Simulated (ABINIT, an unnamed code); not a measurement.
# Excitons of NaF (Villiaumite) on ever denser meshes, part 2 of 2

Aim: follow the lowest exciton of NaF (Villiaumite) as the mesh is refined.

ABINIT 10.8.3.22 (patched build) and the unnamed code; PBEsol and many-body steps on it, plane waves. Known limits of the many-body steps: not at the basis limit; coarse k mesh; bindings not settled in the k mesh.

So far. Step 9 (Dielectric constant by perturbation theory): The field response gives a mean ε∞ of 1.89, which the model screening below takes as its input. Step 11 (Empty states on the mesh, 6×6×6 mesh, 22 bands): On this mesh the gap is 6.258 eV.

## 13. Empty states on the mesh, 8×8×8 mesh, 22 bands

This step: DFT, PBEsol, plane waves, norm-conserving pseudopotentials.

run.abi

```
acell 3*1.0 Angstrom
rprim 
  -0.000000000000 2.320000000000 2.320000000000
  2.320000000000 -0.000000000000 2.320000000000
  2.320000000000 2.320000000000 -0.000000000000
ntypat 2
znucl 11 9
natom 2
typat 1 2
xred 
  0.000000000000 0.000000000000 0.000000000000
  0.500000000000 0.500000000000 0.500000000000
pp_dirpath "pseudos"
pseudos "Na.upf, F.upf"
ecut 38
ngkpt 8 8 8
nshiftk 1
shiftk 0.11 0.21 0.31
kptopt 3
chksymbreak 0
iscf -2
irdden 1
istwfk *1
nband 22
nbdbuf 4
tolwfr 1e-09
nstep 60
prtvol 0
indata_prefix "in"
outdata_prefix "out"
tmpdata_prefix "tmp"
```

The run is started by

```bash
$ abinit run.abi > log
```

This step gave:

* gap: 6.224 eV
* k of the valence top: 0.0138, 0.0263, 0.0388
* k of the conduction bottom: 0.0138, 0.0263, 0.0388
* least direct gap: 6.224 eV
* k points computed: 512
* lowest point of the top converged band, above the valence top: 26.72 eV

On this mesh the gap is 6.224 eV.

## 14. Denser, shifted k mesh (8×8×8)

This step: Bethe-Salpeter equation on PBEsol with a scissors shift, plane waves, norm-conserving pseudopotentials.

run.abi: that of step 13 with these lines changed.

```diff
@@ -20,10 +20,23 @@
 chksymbreak 0
-iscf -2
+istwfk *1
+occopt 1
+irdwfk 1
+optdriver 99
+bs_calctype 1
+mbpt_sciss 4.305 eV
+bs_loband 6
+nband 10
+bs_exchange_term 1
+bs_coulomb_term 21
+bs_coupling 0
+bs_algorithm 2
+bs_freq_mesh 0 17 0.1 eV
+zcut 0.15 eV
+ecuteps 3
+ecutwfn 19
+inclvkb 2
+mdf_epsinf 1.89
 irdden 1
-istwfk *1
-nband 22
-nbdbuf 4
-tolwfr 1e-09
-nstep 60
-prtvol 0
+bs_haydock_niter 300
+bs_haydock_tol -0.02 0
 indata_prefix "in"
```

The run is started by

```bash
$ abinit run.abi > log
```

This step gave:

- direct gap of the transition levels: 10.53 eV
- transitions in the window: 3072
- Coulomb term of one mesh cell: 0.9237 eV

The ε₂ has structure finer than the step of the table below, so its rows give means over 1 eV, whole bins alone (the curve runs from 0 to 16.9 eV). Peaks (eV: height): BSE 8.7: 5.79, 14.5: 1.15; no electron-hole interaction 12.2: 0.827, 13.7: 0.964, 15.2: 1.26; Kohn-Sham, no shift 10.9: 1.26, 13.7: 1.98.

Mean over the three Cartesian directions of q; broadening 0.15 eV; transition window only. Limits: finite bands, cutoff and mesh; exciton not shown settled in the k mesh. ε₂ against photon energy; means over each step:

| photon energy (eV) | BSE | no electron-hole interaction | Kohn-Sham, no shift |
| --- | --- | --- | --- |
| 1 | 0.00136 | 5.0e-4 | 0.00160 |
| 2 | 0.00290 | 0.00103 | 0.00345 |
| 3 | 0.00492 | 0.00163 | 0.00606 |
| 4 | 0.00788 | 0.00237 | 0.0105 |
| 5 | 0.0130 | 0.00332 | 0.0212 |
| 6 | 0.0237 | 0.00463 | 0.122 |
| 7 | 0.0573 | 0.00660 | 0.528 |
| 8 | 0.432 | 0.01000 | 0.732 |
| 9 | 2.22 | 0.0175 | 0.783 |
| 10 | 0.567 | 0.0622 | 0.849 |
| 11 | 0.542 | 0.437 | 1.10 |
| 12 | 0.686 | 0.673 | 0.843 |
| 13 | 0.895 | 0.721 | 0.930 |
| 14 | 1.03 | 0.873 | 1.51 |
| 15 | 1.02 | 1.06 | 0.624 |
| 16 | 0.499 | 0.910 | 0.262 |

## 15. Screening cutoff above the file's

run.abi: that of step 14 with these lines changed.

```diff
@@ -15,6 +15,6 @@
 ecut 38
-ngkpt 8 8 8
+ngkpt 4 4 4
 nshiftk 1
-shiftk 0.11 0.21 0.31
-kptopt 3
+shiftk 0 0 0
+kptopt 1
 chksymbreak 0
@@ -29,14 +29,11 @@
 bs_exchange_term 1
-bs_coulomb_term 21
+bs_coulomb_term 11
 bs_coupling 0
-bs_algorithm 2
-bs_freq_mesh 0 17 0.1 eV
+bs_algorithm 1
+bs_freq_mesh 0 13 0.1 eV
 zcut 0.15 eV
-ecuteps 3
+ecuteps 13.2
 ecutwfn 19
 inclvkb 2
-mdf_epsinf 1.89
-irdden 1
-bs_haydock_niter 300
-bs_haydock_tol -0.02 0
+irdscr 1
 indata_prefix "in"
```

The run is started by

```bash
$ abinit run.abi > log
```

The run ended normally, though the input holds a fault or crude settings.

The fault put into this input: screening cutoff above the file's.

## 16. The runs together

| run | mesh | transitions | broadening (eV) | direct gap (eV) | lowest state (eV) | binding (eV) | mesh cell's term (eV) | tallest peak (eV) | height |
| --- | --- | --- | --- | --- | --- | --- | --- | --- | --- |
| excitons | 4×4×4 | 384 | 0.15 | 10.486 | 8.298 | 2.188 | 1.931 | 8.30 | 4.20 |
| triplet (no exchange term) | 4×4×4 | 384 | 0.15 | 10.486 | 8.242 | 2.244 | 1.931 | - | - |
| beyond Tamm-Dancoff | 4×4×4 | 384 | 0.15 | 10.486 | 8.300 | 2.186 | 1.931 | 8.30 | 4.21 |
| RPA with local fields (no direct term) | 4×4×4 | 384 | 0.15 | 10.486 | - | - | - | 12.50 | 2.47 |
| model screening | 4×4×4 | 384 | 0.15 | 10.486 | - | - | 1.847 | 8.40 | 3.93 |
| denser, shifted k mesh (6×6×6) | 6×6×6 | 1296 | 0.15 | 10.564 | - | - | 1.232 | 8.70 | 5.82 |
| denser, shifted k mesh (8×8×8) | 8×8×8 | 3072 | 0.15 | 10.530 | - | - | 0.924 | 8.70 | 5.79 |

## 17. What came out

| Item | Value |
| --- | --- |
| excitons | lowest state 8.298 eV (not settled in the k mesh) |
| triplet (no exchange term) | lowest state 8.242 eV (not settled in the k mesh) |
| beyond Tamm-Dancoff | lowest state 8.300 eV (not settled in the k mesh) |
| RPA with local fields (no direct term) | tallest peak 12.5 eV |
| model screening | tallest peak 8.4 eV |
| denser, shifted k mesh (6×6×6) | tallest peak 8.7 eV |
| denser, shifted k mesh (8×8×8) | tallest peak 8.7 eV |

**Reading.** On the 4×4×4 mesh the lowest exciton lies at 8.298 eV, 2.188 eV below the direct gap; one cell of the mesh carries a screened Coulomb term of 1.93 eV, so this binding is not shown settled. Triplet (no exchange term), against «excitons (4×4×4)»: the lowest state moves by −0.057 eV (keys changed: bs_exchange_term and bs_freq_mesh). Triplets are dark. Beyond Tamm-Dancoff, against «excitons (4×4×4)»: the lowest state stays within 0.01 eV (keys changed: bs_coupling and bs_freq_mesh). RPA with local fields (no direct term), against «excitons (4×4×4)»: the tallest peak goes from 8.30 eV to 12.50 eV (keys changed: bs_coulomb_term, bs_algorithm, bs_haydock_niter and bs_haydock_tol). Model screening, against «excitons (4×4×4)»: the tallest peak goes from 8.30 eV to 8.40 eV (keys changed: bs_coulomb_term, bs_algorithm, irdscr, mdf_epsinf, irdden, bs_haydock_niter and bs_haydock_tol). Denser, shifted k mesh (6×6×6), against «model screening (4×4×4)»: the tallest peak goes from 8.40 eV to 8.70 eV (keys changed: ngkpt, shiftk, kptopt, bs_freq_mesh and ecuteps). Denser, shifted k mesh (8×8×8), against «denser, shifted k mesh (6×6×6)»: the tallest peak stays (keys changed: ngkpt). For «beyond Tamm-Dancoff» the program prints the energy to 0.01 eV alone, so further digits and smaller shifts mean nothing. A rigid shift treats all transitions alike. In the G0W0 table the openings from the upper filled bands to the empty bands at the same k run from +4.30 to +4.73 eV (median +4.73), where the shift is +4.30 eV, so peaks stand off by such differences. Lines within a few meV of each other can be one level split by numerical noise, or distinct levels. Screening is static and electronic alone, and only transitions inside the band window count. The 4×4×4 mesh is coarse for this cell, which bears on the long-range parts of exchange and screening.

[Paths, hosts, dates, memory and timing lines, banners, echoed tables and standing remarks are left out of the program output.]

[Logs are printed without paths, hosts, clocks, repeated set-up lines and the standing remarks that a program may print on its own settings, such as how far it seeks lower states.]

[Runs of the session that timed out or met a known fault of the program may be left out.]

[Hosts, paths, dates, database ids (printed as entryN), source tags and the programs' standing remarks are cut or masked in the printed files.]

[G0W0 gaps are taken among the corrected bands and points alone; a level outside them can change the order at an edge.]

[Where the unnamed code stands beside ABINIT at settings called matched, ABINIT's density can come from a denser mesh and the files from another edition; pairs whose starting gaps differed by over 0.03 eV were left out, so agreement reads better than it is.]
